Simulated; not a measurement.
## Sensitivity of the G0W0 gap of Y2Ti2O7 (Fd-3m)

A base run on Y2Ti2O7 (Fd-3m), then changed inputs.

Main program and level: unnamed code; G0W0 on LDA, plane waves, PAW.

Most raw output is cut from this account.

In doubt: masses and optical values from hybrid runs of this build are listed as unsure (step 3), which bears on the screening that GW takes from such a start.

## Step 1: The starting structure

The structure is cubic, space group Fd-3m (No. 227). The conventional cell has a = 10.099 Å, b = 10.099 Å, c = 10.099 Å, α = 90.00°, β = 90.00°, γ = 90.00°. Nearest to Y lie 8 O at 2.19 to 2.48 Å. Ti has 6 O at 1.96 Å nearest. Nearest to O lie 2 Ti at 1.96 Å and 2 Y at 2.48 Å. O has 4 Y at 2.19 Å nearest. Farther neighbours and most contacts between anions are not listed.

Coordinates:

```xyz
22
Lattice="0.0000 5.0493 5.0493 5.0493 0.0000 5.0493 5.0493 5.0493 0.0000" Properties=species:S:1:pos:R:3 pbc="T T T"
Y     1.2623    1.2623    1.2623
Y     1.2623    3.7870    3.7870
Y     3.7870    3.7870    1.2623
Y     3.7870    1.2623    3.7870
Ti    6.3116    6.3116    6.3116
Ti    6.3116    3.7870    3.7870
Ti    3.7870    3.7870    6.3116
Ti    3.7870    6.3116    3.7870
O     9.6396    7.5739    7.5739
O     5.0493    7.1149    5.0493
O     5.5083    7.5739    7.5739
O     5.0493    2.9837    5.0493
O     7.5739    9.6396    7.5739
O     5.0493    5.0493    7.1149
O     7.5739    5.5083    7.5739
O     5.0493    5.0493    2.9837
O     2.9837    5.0493    5.0493
O     7.5739    7.5739    9.6396
O     7.1149    5.0493    5.0493
O     7.5739    7.5739    5.5083
O     0.0000    0.0000    0.0000
O     2.5246    2.5246    2.5246
```

Geometry: measured cell, ions relaxed with LDA. The runs that relaxed it are not among those shown. The default PAW set here is soft_2. Its files were made with PBE.

## Step 2: The base run: 2×2×2 mesh, 450 empty bands, screening to 84 eV

G0W0 replaces the xc potential by the self-energy, built once from these orbitals. Only a window of levels is corrected, while the sums run over the empty bands that the input names.

input.yaml

```yaml
crystal:
  lattice:
    - [0.0, 5.0493, 5.0493]
    - [5.0493, 0.0, 5.0493]
    - [5.0493, 5.0493, 0.0]
  atoms:
    - { symbol: "Y", position: [0.125, 0.125, 0.125] }
    - { symbol: "Y", position: [0.625, 0.125, 0.125] }
    - { symbol: "Y", position: [0.125, 0.125, 0.625] }
    - { symbol: "Y", position: [0.125, 0.625, 0.125] }
    - { symbol: Ti, position: [0.625, 0.625, 0.625] }
    - { symbol: Ti, position: [0.125, 0.625, 0.625] }
    - { symbol: Ti, position: [0.625, 0.625, 0.125] }
    - { symbol: Ti, position: [0.625, 0.125, 0.625] }
    - { symbol: O, position: [0.5454541437, 0.9545458563, 0.9545458563] }
    - { symbol: O, position: [0.7045458563, 0.2954541437, 0.7045458563] }
    - { symbol: O, position: [0.9545458563, 0.5454541437, 0.5454541437] }
    - { symbol: O, position: [0.2954541437, 0.7045458563, 0.2954541437] }
    - { symbol: O, position: [0.9545458563, 0.5454541437, 0.9545458563] }
    - { symbol: O, position: [0.7045458563, 0.7045458563, 0.2954541437] }
    - { symbol: O, position: [0.5454541437, 0.9545458563, 0.5454541437] }
    - { symbol: O, position: [0.2954541437, 0.2954541437, 0.7045458563] }
    - { symbol: O, position: [0.7045458563, 0.2954541437, 0.2954541437] }
    - { symbol: O, position: [0.9545458563, 0.9545458563, 0.5454541437] }
    - { symbol: O, position: [0.2954541437, 0.7045458563, 0.7045458563] }
    - { symbol: O, position: [0.5454541437, 0.5454541437, 0.9545458563] }
    - { symbol: O, position: [0.0, 0.0, 0.0] }
    - { symbol: O, position: [0.25, 0.25, 0.25] }
kpoints:
  mp_grid: { grid: [2, 2, 2] }
hamiltonian:
  xc: lda
scf:
  occupations: { method: fixed }
gw:
  n_empty_bands: 450
  ecut_chi: 84
  qp_bands: [v4, c4]
  qp_kpoints: band_edges
  screening: { model: contour_deformation }
```

Command:

```sh
> dft run input.yaml --threads 24 --pin off --max-ram 82944MiB --backend cuda --events-out ev --progress --plain --runs-dir out --devices 1 --max-vram 78GiB
```

Wall time 3.1 s (1 × NVIDIA GB200 (shared by 2 runs) with 24 threads of Arm Neoverse V2, shared host); peak memory 1.6 GiB.

Numbers from this step:

```yaml
bands_summed: 538
rpa_eps_infinity_on_this_mesh_eigenvalues: 6.235, 6.235, 6.235
plane_waves_in_the_screening_matrix: 459
q_points_in_the_mesh: 8
g0w0_gap_on_the_mesh: 4.644 eV
k_of_the_valence_top: 0, 0, 0
k_of_the_conduction_bottom: 0, 0, 0
starting_gap_on_the_mesh: 2.782 eV
z_at_the_valence_top: 0.7370
z_at_the_conduction_bottom: 0.7294
least_direct_g0w0_gap_on_the_computed_points: 4.644 eV
```

The gap on the mesh goes from 2.78 eV to 4.64 eV, a correction of +1.86 eV, though a band edge has moved to another state.

## Step 3: Variant: starting point

This step: G0W0 on Hartree-Fock, plane waves, PAW.

Changes to input.yaml since step 2:

```diff
@@ -31,3 +31,3 @@
 hamiltonian:
-  xc: lda
+  xc: hf
 scf:
@@ -35,4 +35,4 @@
 gw:
-  n_empty_bands: 450
-  ecut_chi: 84
+  n_empty_bands: 584
+  ecut_chi: 100
   qp_bands: [v4, c4]
```

Elapsed: 26 s, on 1 × NVIDIA GB200 (shared by 2 runs) with 24 threads; peak memory 2.2 GiB.

The G0W0 gap on the mesh is 6.576 eV.

Against the base:

```
              setting  base       variant
                start   LDA  Hartree-Fock
          empty bands   450           584
screening cutoff (eV)    84           100
```

| quantity | variant | base |
| --- | --- | --- |
| starting gap on the mesh | 13.823 | 2.782 |
| G0W0 gap on the mesh | 6.576 | 4.644 |
| least direct G0W0 gap on the computed points | 6.637 | 4.644 |
| Z at the valence top | 0.880 | 0.737 |
| Z at the conduction bottom | 0.883 | 0.729 |

## Step 4: Variant: guard bands

This step: G0W0 on LDA, plane waves, PAW.

Changes to input.yaml since step 3:

```diff
@@ -31,3 +31,3 @@
 hamiltonian:
-  xc: hf
+  xc: lda
 scf:
@@ -35,4 +35,4 @@
 gw:
-  n_empty_bands: 584
-  ecut_chi: 100
+  n_empty_bands: 418
+  ecut_chi: 80
   qp_bands: [v4, c4]
@@ -40 +40,2 @@
   screening: { model: contour_deformation }
+  n_guard_bands: 2
```

Wall time 2.7 s (1 × NVIDIA GB200 (shared by 2 runs) with 24 threads); peak memory 1.4 GiB; 6.8 s of CPU time.

The G0W0 gap on the mesh is 4.644 eV.

Against the base:

```
              setting  base  variant
          empty bands   450      418
screening cutoff (eV)    84       80
        n guard bands     -        2
```

| quantity | variant | base |
| --- | --- | --- |
| starting gap on the mesh | 2.782 | 2.782 |
| G0W0 gap on the mesh | 4.644 | 4.644 |
| least direct G0W0 gap on the computed points | 4.644 | 4.644 |
| Z at the valence top | 0.737 | 0.737 |
| Z at the conduction bottom | 0.730 | 0.729 |

## Step 5: What came out

| Quantity | Value |
| --- | --- |
| base | 4.64 eV, 3.1 s |
| starting point | 6.58 eV, 26 s |
| guard bands | 4.64 eV, 2.7 s |

What this shows: Starting point: the gap moves by +1.93 eV and the time by a factor of 8.4. The variant differs from the base in start, empty bands and screening cutoff together, so the change can't be laid to one of them. Guard bands: the gap moves by +0.0001 eV. The variant differs from the base in empty bands, screening cutoff and n guard bands together, so the change can't be laid to one of them. All runs here use a coarse mesh and modest cutoffs; they test settings and are not final values. The 2×2×2 mesh is coarse for this cell (its supercell is 14 Å along the shortest edge). The RPA ε∞ on it, from the LDA start, is 6.24; such meshes misread the long-range screening, most where the gap is narrow. The many-body steps are scalar-relativistic: spin-orbit coupling is not in them.

[Paths, hosts, dates, memory and timing lines, banners, echoed tables and standing remarks are left out of the program output.]

[Logs are printed without paths, hosts, clocks, repeated set-up lines and the standing remarks that a program may print on its own settings, such as how far it seeks lower states.]

[Runs of the session that timed out or met a known fault of the program may be left out.]

[Cells called generated may have been cut or substituted from an entry of the Crystallography Open Database or the Materials Project.]

[Hosts, paths, dates, database ids (printed as entryN), source tags and the programs' standing remarks are cut or masked in the printed files.]
